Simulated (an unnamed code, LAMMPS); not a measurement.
## Free surface of ionic liquid ethylammonium methanesulfonate at 400 K (95 atoms): cost and accuracy of settings

One fixed geometry of free surface of ionic liquid ethylammonium methanesulfonate at 400 K (95 atoms) is solved on a ladder of settings. A setting counts as converged where the r.m.s. difference of forces stays under 1 % of the r.m.s. force.

Program: the unnamed code. Level of theory: Kohn-Sham DFT, PBE+D3(BJ), PAW (set soft_2), plane waves. Results are calculated unless marked as measured.

Report form: the programs' logs are mostly left out.

### 1. Set-up

The cell holds 95 atoms: 15 C, 5 N, 55 H, 5 S and 15 O. Its edges and angles: a = 8.964 Å, b = 8.964 Å, c = 21.783 Å, α = 90.0°, β = 90.0°, γ = 90.0°. 5 ethylammonium, 5 methanesulfonate placed at random, at 1.24 g/cm³, as a film with 10 Å of vacuum; overlaps pushed apart, then 10 ps at 440 K with MMFF94 bonds, angles, torsions, charges and radii (Halgren, J. Comput. Chem. 17, 490 (1996)) in harmonic and 12-6 forms; charges of ions scaled by 0.8. Snapshot after 30 ps at 400 K and fixed volume. Vacuum lies along c.

Limits known from the start: The network of contacts between molecules at the start is that of the classical potential that made the cell, and needn't be the one that DFT or experiment would give. Beside vacuum, support functions can miss their usual error bounds without a warning. Sampling is at Γ alone, for a cell whose shortest periodic width is 9 Å.

### 2. Making the structure

A classical potential makes the cell.

This step: classical MD, MMFF94 bonds, angles, torsions, charges and radii (Halgren, J. Comput. Chem. 17, 490 (1996)) in harmonic and 12-6 forms; charges of ions scaled by 0.8 (LAMMPS 22 Jul 2025 - Update 4).

Contents of in.lmp:

```
# free surface of ionic liquid ethylammonium methanesulfonate
units real
atom_style full
boundary p p p
bond_style harmonic
angle_style harmonic
dihedral_style opls
improper_style harmonic
special_bonds lj 0 0 0.5 coul 0 0 0.75
read_data data.lmp
neigh_modify delay 0 every 1 check yes one 4000
comm_modify cutoff 12.0
timestep 0.5
thermo_style custom step time temp pe press density
thermo_modify norm yes
# push overlapping molecules apart
pair_style soft 2.6
pair_coeff * * 0.0
variable a equal ramp(1,60)
fix ad all adapt 1 pair soft a * * v_a
velocity all create 440 364498 mom yes dist gaussian
fix lim all nve/limit 0.03
fix lan all langevin 440 440 50 364499 zero yes
thermo 1000
run 3000 post no
unfix ad
pair_style lj/cut/coul/long 8.1
pair_modify mix arithmetic
pair_coeff 1 1 0.0678 3.3680   # C
pair_coeff 2 2 0.0721 3.3270   # N
pair_coeff 3 3 0.0216 2.5400   # H
pair_coeff 4 4 0.0100 1.2000   # H
pair_coeff 5 5 0.2681 3.4180   # S
pair_coeff 6 6 0.0763 3.0960   # O
# [... 18 lines left out ...]
compute msd all msd com yes
thermo 7500
fix md all nvt temp 400 400 100
run 30000 post no
print "== T400: mean square displacement over the hold $(c_msd[4]:%.2f) A^2"
unfix md
uncompute msd
write_dump all custom T400.dump id type xs ys zs modify sort id
```

Launch:

```console
lmp -in in.lmp -log none -nocite
```

The input also reads data.lmp (atoms, bonds and types; not printed here).

### 3. Plane-wave single point

This run is the reference for what follows, at a cutoff of 420 eV.

Contents of input.yaml:

```yaml
crystal:
  lattice:
    - [8.96413, 0.0, 0.0]
    - [0.0, 8.96413, 0.0]
    - [0.0, 0.0, 21.78341]
  atoms:
    - { symbol: C, position: [0.02003, 0.52424, 0.50899] }
    - { symbol: C, position: [0.12537, 0.49419, 0.45608] }
    - { symbol: "N", position: [0.04771, 0.38534, 0.41845] }
    - { symbol: H, position: [0.04492, 0.60014, 0.54196] }
    - { symbol: H, position: [0.01977, 0.42463, 0.53226] }
    - { symbol: H, position: [0.91299, 0.54883, 0.48982] }
    - { symbol: H, position: [0.23096, 0.44924, 0.473] }
    - { symbol: H, position: [0.15368, 0.5859, 0.42686] }
    - { symbol: H, position: [0.95401, 0.43015, 0.39537] }
    - { symbol: H, position: [0.12095, 0.34127, 0.38927] }
    - { symbol: H, position: [0.01527, 0.29212, 0.4412] }
    - { symbol: C, position: [0.36421, 0.70461, 0.24211] }
    - { symbol: C, position: [0.32696, 0.70991, 0.31159] }
    - { symbol: "N", position: [0.44103, 0.65279, 0.35188] }
    - { symbol: H, position: [0.38549, 0.58331, 0.22681] }
    - { symbol: H, position: [0.4671, 0.76291, 0.23016] }
    - { symbol: H, position: [0.27201, 0.7635, 0.21429] }
    - { symbol: H, position: [0.23532, 0.62692, 0.31887] }
    - { symbol: H, position: [0.29031, 0.82115, 0.33149] }
    - { symbol: H, position: [0.415, 0.64472, 0.3956] }
    - { symbol: H, position: [0.48474, 0.54702, 0.34] }
    - { symbol: H, position: [0.53806, 0.72803, 0.35145] }
    - { symbol: C, position: [0.87264, 0.74902, 0.72112] }
    - { symbol: C, position: [0.75318, 0.73734, 0.67449] }
    - { symbol: "N", position: [0.71887, 0.88454, 0.65551] }
    - { symbol: H, position: [0.92552, 0.64658, 0.73286] }
    - { symbol: H, position: [0.82183, 0.80079, 0.7624] }
    - { symbol: H, position: [0.97093, 0.82074, 0.70443] }
    - { symbol: H, position: [0.6449, 0.69405, 0.69439] }
    - { symbol: H, position: [0.78076, 0.6606, 0.63594] }
    - { symbol: H, position: [0.62279, 0.86144, 0.62995] }
    - { symbol: H, position: [0.69941, 0.96133, 0.68981] }
    - { symbol: H, position: [0.79948, 0.91883, 0.62325] }
    - { symbol: C, position: [0.5604, 0.09174, 0.51179] }
    - { symbol: C, position: [0.60181, 0.96042, 0.47169] }
    - { symbol: "N", position: [0.69994, 0.02924, 0.42138] }
    - { symbol: H, position: [0.49583, 0.17092, 0.48526] }
    - { symbol: H, position: [0.66116, 0.15434, 0.52439] }
    - { symbol: H, position: [0.49061, 0.06951, 0.55123] }
    - { symbol: H, position: [0.50306, 0.91065, 0.44516] }
    - { symbol: H, position: [0.67218, 0.89102, 0.49509] }
    - { symbol: H, position: [0.73059, 0.94254, 0.39351] }
    - { symbol: H, position: [0.64265, 0.10787, 0.3938] }
    - { symbol: H, position: [0.79798, 0.07989, 0.43722] }
    - { symbol: C, position: [0.25001, 0.01982, 0.6973] }
    - { symbol: C, position: [0.31734, 0.16148, 0.68395] }
    - { symbol: "N", position: [0.19922, 0.27409, 0.66376] }
    - { symbol: H, position: [0.14235, 0.0553, 0.72276] }
    - { symbol: H, position: [0.31875, 0.96294, 0.72908] }
    - { symbol: H, position: [0.22625, 0.96414, 0.65339] }
    - { symbol: H, position: [0.41524, 0.15355, 0.6534] }
    - { symbol: H, position: [0.37155, 0.21159, 0.72673] }
    - { symbol: H, position: [0.17338, 0.24234, 0.62214] }
    - { symbol: H, position: [0.10365, 0.27165, 0.69244] }
    - { symbol: H, position: [0.25214, 0.37612, 0.65772] }
    - { symbol: C, position: [0.82711, 0.69217, 0.24862] }
    - { symbol: S, position: [0.86312, 0.73121, 0.3269] }
    - { symbol: O, position: [0.73152, 0.81426, 0.34011] }
    - { symbol: O, position: [0.99767, 0.81485, 0.32853] }
    - { symbol: O, position: [0.86442, 0.59129, 0.35895] }
    - { symbol: H, position: [0.92732, 0.68354, 0.22183] }
    - { symbol: H, position: [0.75552, 0.58254, 0.25357] }
    - { symbol: H, position: [0.74725, 0.78336, 0.23176] }
    - { symbol: C, position: [0.60978, 0.4769, 0.54397] }
    - { symbol: S, position: [0.45611, 0.60976, 0.55818] }
    - { symbol: O, position: [0.34008, 0.5137, 0.59172] }
    - { symbol: O, position: [0.41745, 0.63494, 0.49506] }
    - { symbol: O, position: [0.52556, 0.73308, 0.58987] }
    - { symbol: H, position: [0.55393, 0.38322, 0.52335] }
    - { symbol: H, position: [0.69932, 0.51486, 0.51563] }
    - { symbol: H, position: [0.6548, 0.42957, 0.58922] }
    - { symbol: C, position: [0.1075, 0.91082, 0.47114] }
    - { symbol: S, position: [0.02454, 0.04293, 0.52336] }
    - { symbol: O, position: [0.15118, 0.11337, 0.55273] }
    - { symbol: O, position: [0.9337, 0.94625, 0.56243] }
    - { symbol: O, position: [0.94374, 0.146, 0.48685] }
    - { symbol: H, position: [0.03897, 0.91119, 0.43025] }
    - { symbol: H, position: [0.20953, 0.97632, 0.45978] }
    [... 11 atom lines left out ...]
    - { symbol: O, position: [0.678, 0.40952, 0.70357] }
    - { symbol: O, position: [0.7245, 0.14132, 0.7129] }
    - { symbol: O, position: [0.91284, 0.30566, 0.67453] }
    - { symbol: H, position: [0.94834, 0.22613, 0.80041] }
    - { symbol: H, position: [0.91637, 0.41337, 0.7933] }
    - { symbol: H, position: [0.76336, 0.30936, 0.81946] }
kpoints:
  mp_grid: { grid: [1, 1, 1] }
hamiltonian:
  xc: pbe
  dispersion: d3bj
scf:
  occupations: { method: fixed }
output:
  forces: true
  populations: true
  dos:
    method: { smearing: { sigma: 0.08 } }
    de: 0.1
    projected: { site_lists: { C: [C], H: [H], "N": ["N"], O: [O], S: [S] } }
  eigenvalues: true
  write_density: true
  write_potential: true
  volumetric_format: npy
  elf: true
```

Launch:

```console
dft run input.yaml --threads 4 --pin off --max-ram 8192MiB --backend cpu --events-out ev --progress --plain --runs-dir out
```

Elapsed: 13 s, on 4 threads of Arm Neoverse V2, shared host; peak memory 1.6 GiB.

The program notes that the exchange-correlation potential is rough where the density is thin.

The run gave:

* free energy: -19587.5543 eV
* free energy per atom: -206.1848 eV/atom
* SCF cycles: 9
* r.m.s. force component: 1.226 eV/Å
* longest force: 5.411 eV/Å
* Fermi energy: -2.483 eV
* gap (highest filled to lowest empty level): 4.181 eV
* spilling of the projection: 0.01905

The r.m.s. force component of 1.2 eV/Å sets the scale for the differences below.

### 4. Support functions medium

The cell is solved in localised support functions. Besides, the program derives a nominal cutoff of 464 eV for this run, against the reference's 420.

This step: Kohn-Sham DFT, PBE+D3(BJ), PAW (set soft_2), localised support functions (medium) (unnamed code).

input.yaml, the sections that differ from step 3:

```yaml
scf:
  occupations: { method: fixed }
  eigensolver: { kind: { support_functions: { accuracy: medium } } }
  mixing: { beta: 0.2 }
  max_iter: 150
output:
  forces: true
  populations: true
  dos:
    method: { smearing: { sigma: 0.1 } }
    de: 0.1
    projected: { site_lists: { C: [C], H: [H], "N": ["N"], O: [O], S: [S] } }
  eigenvalues: true
# crystal, kpoints, hamiltonian: as in step 3
```

The job ended after 2 min (4 threads; peak memory 3.8 GiB; 7.6 min of CPU time).

The program notes that the band table was not solved further than the SCF left it and it switched symmetry off.

Keys that differ from the reference: support_functions.accuracy = "medium", scf.max_iter = 150 and scf.mixing.beta = 0.2.

Forces differ from the reference by 5.8 meV/Å r.m.s., 0.48 % of their size, within a tolerance of 1 %; the energy by -4.2 meV/atom. It took 2 min and 17 cycles; the reference's time can't be set against it, since the two runs asked for unlike analyses.

### 5. Isolated slab (cell lengthened by the program)

Periodic images along the normal couple through the vacuum; this run cuts them off.

This step: Kohn-Sham DFT, PBE+D3(BJ), PAW (set soft_2), plane waves (unnamed code).

Contents of input.yaml:

```yaml
crystal:
  lattice:
    - [8.96413, 0.0, 0.0]
    - [0.0, 8.96413, 0.0]
    - [0.0, 0.0, 21.78341]
  atoms:
    [... the 95 atom lines of step 3 ...]
  periodic: [true, true, false]
kpoints:
  mp_grid: { grid: [1, 1, 1] }
hamiltonian:
  xc: pbe
  dispersion: d3bj
scf:
  occupations: { method: fixed }
output:
  forces: true
  populations: true
  dos:
    method: { smearing: { sigma: 0.08 } }
    de: 0.1
    projected: { site_lists: { C: [C], H: [H], "N": ["N"], O: [O], S: [S] } }
  eigenvalues: true
  write_density: true
  write_potential: true
  volumetric_format: npy
```

Wall time 33 s (4 threads); peak memory 3.3 GiB.

The program notes that it set the height of the cell itself.

Forces differ from the reference by 3.5 meV/Å r.m.s., 0.29 % of their size; the energy by +0.059 meV/atom and the gap by -0.056 eV. It took 33 s and 9 cycles; the reference's time can't be set against it, since the two runs asked for unlike analyses.

Numbers from this run:

* free energy: -19587.5487 eV
* free energy per atom: -206.1847 eV/atom
* SCF cycles: 9
* r.m.s. force component: 1.226 eV/Å
* longest force: 5.415 eV/Å
* Fermi energy: -5.197 eV
* gap (highest filled to lowest empty level): 4.125 eV
* potential 4.5 Å over the upper face: 5.299 eV
* potential 4.5 Å under the lower face: 5.095 eV
* spilling of the projection: 0.01905

Length of the force by element:

```tsv
element	coordination	atoms	mean length of the force (eV/Å)	spread	least	most
C	all	15	2.48	1.10	0.558	4.22
H	all	55	1.21	0.693	0.276	3.36
N	all	5	2.65	1.38	0.786	4.71
O	all	15	2.21	1.23	0.275	4.63
S	all	5	3.35	1.68	1.38	5.41
```

Löwdin charges by element (they lack the spilled electrons, 0.052 e an atom on average):

```tsv
element	coordination	atoms	mean charge (e)	spread	least	most
C	all	15	-0.427	0.219	-0.702	-0.138
H	all	55	0.244	0.0643	0.162	0.368
N	all	5	-0.356	0.014	-0.378	-0.338
O	all	15	-0.811	0.0158	-0.840	-0.786
S	all	5	2.37	0.0385	2.32	2.42
```

States in the cell by windows of 1 eV, zero at the Fermi level; the larger projections on atomic orbitals stand beside the total:

```tsv
from (eV)	to (eV)	total	O p	C p	H s	N p	O s	C s
-18	-17	2.0	0.1	0.0	0.0	0.0	1.4	0.0
-17	-14	0.0	0.0	0.0	0.0	0.0	0.0	0.0
-14	-13	11.0	0.1	0.7	2.8	0.8	0.2	5.5
-13	-12	7.0	0.1	0.1	1.7	0.1	0.4	3.1
-12	-11	2.0	0.0	0.0	0.6	0.0	0.1	0.9
-11	-10	7.7	0.1	1.1	2.3	1.5	0.0	2.4
-10	-9	6.2	0.9	0.7	1.5	1.3	0.6	0.9
-9	-8	17.9	2.2	2.0	4.1	6.6	1.3	0.6
-8	-7	8.2	0.9	1.3	1.5	2.7	0.9	0.2
-7	-6	18.7	4.4	5.4	2.6	2.2	1.0	0.4
-6	-5	29.1	8.3	8.1	4.2	2.2	2.7	0.1
-5	-4	24.3	3.9	11.6	6.5	1.1	0.4	0.1
-4	-3	24.9	4.5	11.7	6.8	1.1	0.2	0.0
-3	-2	24.8	16.3	3.8	3.1	0.6	0.1	0.0
-2	-1	22.3	17.6	2.4	0.9	0.2	0.0	0.2
-1	0	14.5	12.9	0.9	0.2	0.1	0.0	0.1
0	1	1.3	1.3	0.0	0.0	0.0	0.0	0.0
1	4	0.0	0.0	0.0	0.0	0.0	0.0	0.0
4	5	5.9	0.1	0.2	1.8	0.0	0.1	0.6
```

The curve was stored every 0.10 eV, coarse against its broadening of 0.08 eV, so these counts are rough.

With fixed occupations the program's Fermi level is the highest filled level; weight inside the gap is the broadening of levels at its edges.

Between -24 and -18 eV lie 38 more states.

The levels nearest the highest filled one (over half full), pooled over k-points and spins:

```tsv
level less the highest filled one (eV)	occupation
-0.808	2
-0.704	2
-0.656	2
-0.587	2
-0.189	2
0	2
4.12	0
4.36	0
4.89	0
5.25	0
5.37	0
5.46	0
```

Planar average of the electrostatic potential energy along the normal, with the Fermi level as zero, after a running mean with a triangular window 4 Å wide at its base:

```tsv
height (Å)	potential energy (eV)
0.0	5.10
1.4	5.09
2.9	4.96
4.3	3.67
5.7	1.83
7.1	0.64
8.6	1.38
10.0	0.88
11.4	0.62
12.8	2.27
14.4	1.43
15.7	1.39
17.1	3.80
18.5	4.95
20.1	5.29
21.5	5.30
22.9	5.30
24.3	5.30
25.8	5.30
27.2	5.30
28.6	5.30
30.0	5.30
31.5	5.30
32.9	5.30
34.3	5.30
35.7	5.25
37.2	5.13
38.6	5.10
40.0	5.10
41.4	5.10
42.9	5.10
44.3	5.10
45.7	5.10
47.1	5.10
48.6	5.10
50.0	5.10
```

### 6. Functional HSE06+D3(BJ)

HSE06 mixes in a quarter of exact exchange at short range, which counters self-interaction, at a higher cost. Besides, the parameters of the dispersion term change with the functional.

This step: Kohn-Sham DFT, HSE06+D3(BJ), PAW (set soft_2), plane waves (unnamed code).

Edit input.yaml of step 5 so:

```diff
@@ -7,3 +7,2 @@
     [... the 95 atom lines of step 3 ...]
-  periodic: [true, true, false]
 kpoints:
@@ -11,3 +10,3 @@
 hamiltonian:
-  xc: pbe
+  xc: hse06
   dispersion: d3bj
@@ -17,3 +16,3 @@
   forces: true
-  populations: true
+  populations: intrinsic
   dos:
@@ -23,4 +22 @@
   eigenvalues: true
-  write_density: true
-  write_potential: true
-  volumetric_format: npy
```

Elapsed: 2.4 min, on 4 threads; peak memory 3.3 GiB.

Forces differ from the reference by 308 meV/Å r.m.s., 25 % of their size; the gap by +1.4 eV. It took 2.4 min and 16 cycles; the reference's time can't be set against it, since the two runs asked for unlike analyses.

Numbers from this run:

| Quantity | Value |
| --- | --- |
| free energy | -19588.4379 eV |
| free energy per atom | -206.1941 eV/atom |
| SCF cycles | 16 |
| r.m.s. force component | 1.194 eV/Å |
| longest force | 5.425 eV/Å |
| Fermi energy | -3.689 eV |
| gap (highest filled to lowest empty level) | 5.625 eV |

Length of the force by element:

```tsv
element	coordination	atoms	mean length of the force (eV/Å)	spread	least	most
C	all	15	2.54	1.14	0.594	4.37
H	all	55	1.28	0.670	0.317	3.17
N	all	5	2.74	1.47	0.760	4.96
O	all	15	1.74	0.975	0.454	3.65
S	all	5	3.32	1.63	1.42	5.43
```

Intrinsic-atomic-orbital charges by element:

```tsv
element	coordination	atoms	mean charge (e)	spread	least	most
C	all	15	-0.505	0.240	-0.817	-0.194
H	all	55	0.234	0.0702	0.147	0.365
N	all	5	-0.459	0.0135	-0.475	-0.438
O	all	15	-0.992	0.0173	-1.03	-0.964
S	all	5	2.38	0.037	2.33	2.42
```

Density of states as counts of states in windows of 1 eV (from the Fermi level), total and the larger projections:

```tsv
from (eV)	to (eV)	total	O p	C p	H s	N p
-10	-9	8.6	2.1	0.6	1.6	1.4
-9	-8	15.4	1.5	1.9	3.6	6.6
-8	-7	6.1	0.7	1.0	1.1	2.1
-7	-6	24.8	7.5	6.0	2.8	2.4
-6	-5	23.0	6.1	6.8	3.6	2.2
-5	-4	23.4	3.5	11.4	6.5	1.0
-4	-3	21.4	4.9	9.6	5.2	1.1
-3	-2	27.9	15.0	6.3	4.9	0.7
-2	-1	21.5	17.0	2.3	0.9	0.2
-1	0	16.4	14.0	1.4	0.3	0.1
0	1	1.5	1.5	0.0	0.0	0.0
1	5	0.0	0.0	0.0	0.0	0.0
```

The curve was stored every 0.100 eV, coarse against its broadening of 0.08 eV, so these counts are rough.

With fixed occupations the program's Fermi level is the highest filled level; weight inside the gap is the broadening of levels at its edges.

Between -25 and -10 eV lie 70 more states.

The levels nearest the highest filled one (over half full), pooled over k-points and spins:

```tsv
level less the highest filled one (eV)	occupation
-0.764	2
-0.659	2
-0.610	2
-0.376	2
-0.165	2
0	2
5.63	0
5.82	0
6.43	0
7.00	0
7.08	0
7.15	0
```

### 7. Support functions high

The cell is solved in localised support functions.

This step: Kohn-Sham DFT, PBE+D3(BJ), PAW (set soft_2), localised support functions (high) (unnamed code).

input.yaml, the sections that differ from step 6:

```yaml
hamiltonian:
  xc: pbe
  dispersion: d3bj
scf:
  occupations: { method: fixed }
  eigensolver: { kind: { support_functions: { accuracy: high } } }
  mixing: { beta: 0.2 }
  max_iter: 150
output:
  forces: true
  populations: true
  dos:
    method: { smearing: { sigma: 0.1 } }
    de: 0.1
    projected: { site_lists: { C: [C], H: [H], "N": ["N"], O: [O], S: [S] } }
  eigenvalues: true
# crystal, kpoints: as in step 6
```

It took 6.6 s on 4 threads; peak memory 0.68 GiB.

The run ended with an error.

The program's message: “Error: memory limit exceeded: the `scf loop` phase needs 9.57 GiB against the run's memory maximum of 8.00 GiB; largest carriers: support functions 6.25 GiB, kept support functions 1.03 GiB, density m …”

The refusal is over memory: the job needs 9.57 GiB where 8.00 GiB were allowed.

### 8. Support functions high

After the refusal for memory the run is tried again with basis.xc_grid typed, in the hope of saving memory. Against the reference, the basis becomes support functions and the exchange-correlation grid changes.

Edit input.yaml of step 7 so:

```diff
@@ -25 +25,3 @@
   eigenvalues: true
+basis:
+  xc_grid: 1
```

Wall time 6.6 s (4 threads); peak memory 0.71 GiB.

The run ended with an error.

The program's message: “Error: memory limit exceeded: the `scf loop` phase needs 9.52 GiB against the run's memory maximum of 8.00 GiB; largest carriers: support functions 6.25 GiB, kept support functions 1.03 GiB, density m …”

The refusal is over memory: the job needs 9.52 GiB where 8.00 GiB were allowed.

### 9. Another setting: crystal.symmetry.detect = false

Changed here: crystal.symmetry.detect = false.

This step: Kohn-Sham DFT, PBE+D3(BJ), PAW (set soft_2), plane waves (unnamed code).

input.yaml, the sections that differ from step 8:

```yaml
crystal:
  lattice:
    - [8.96413, 0.0, 0.0]
    - [0.0, 8.96413, 0.0]
    - [0.0, 0.0, 21.78341]
  atoms:
    [... the 95 atom lines of step 3 ...]
  symmetry: { detect: false }
scf:
  occupations: { method: fixed }
# kpoints, hamiltonian, output: as in step 8
# basis: removed
```

The job ended after 13 s (4 threads; peak memory 1.6 GiB).

Forces differ from the reference by 0.001 meV/Å r.m.s., 0 % of their size.

Runs without a result: support functions high (refused); support functions high (refused).

(Part 1 of 2 ends here.)

[Logs are printed without paths, hosts, clocks, repeated set-up lines and the standing remarks that a program may print on its own settings, such as how far it seeks lower states.]

[Hosts, paths, dates, database ids (printed as entryN), source tags and the programs' standing remarks are cut or masked in the printed files.]

[The MMFF94 radii named for the starting cell were scaled by 0.96; in molecules described by MMFF94, hydrogen bound to N, O or S took a small fixed 12-6 site in their place.]
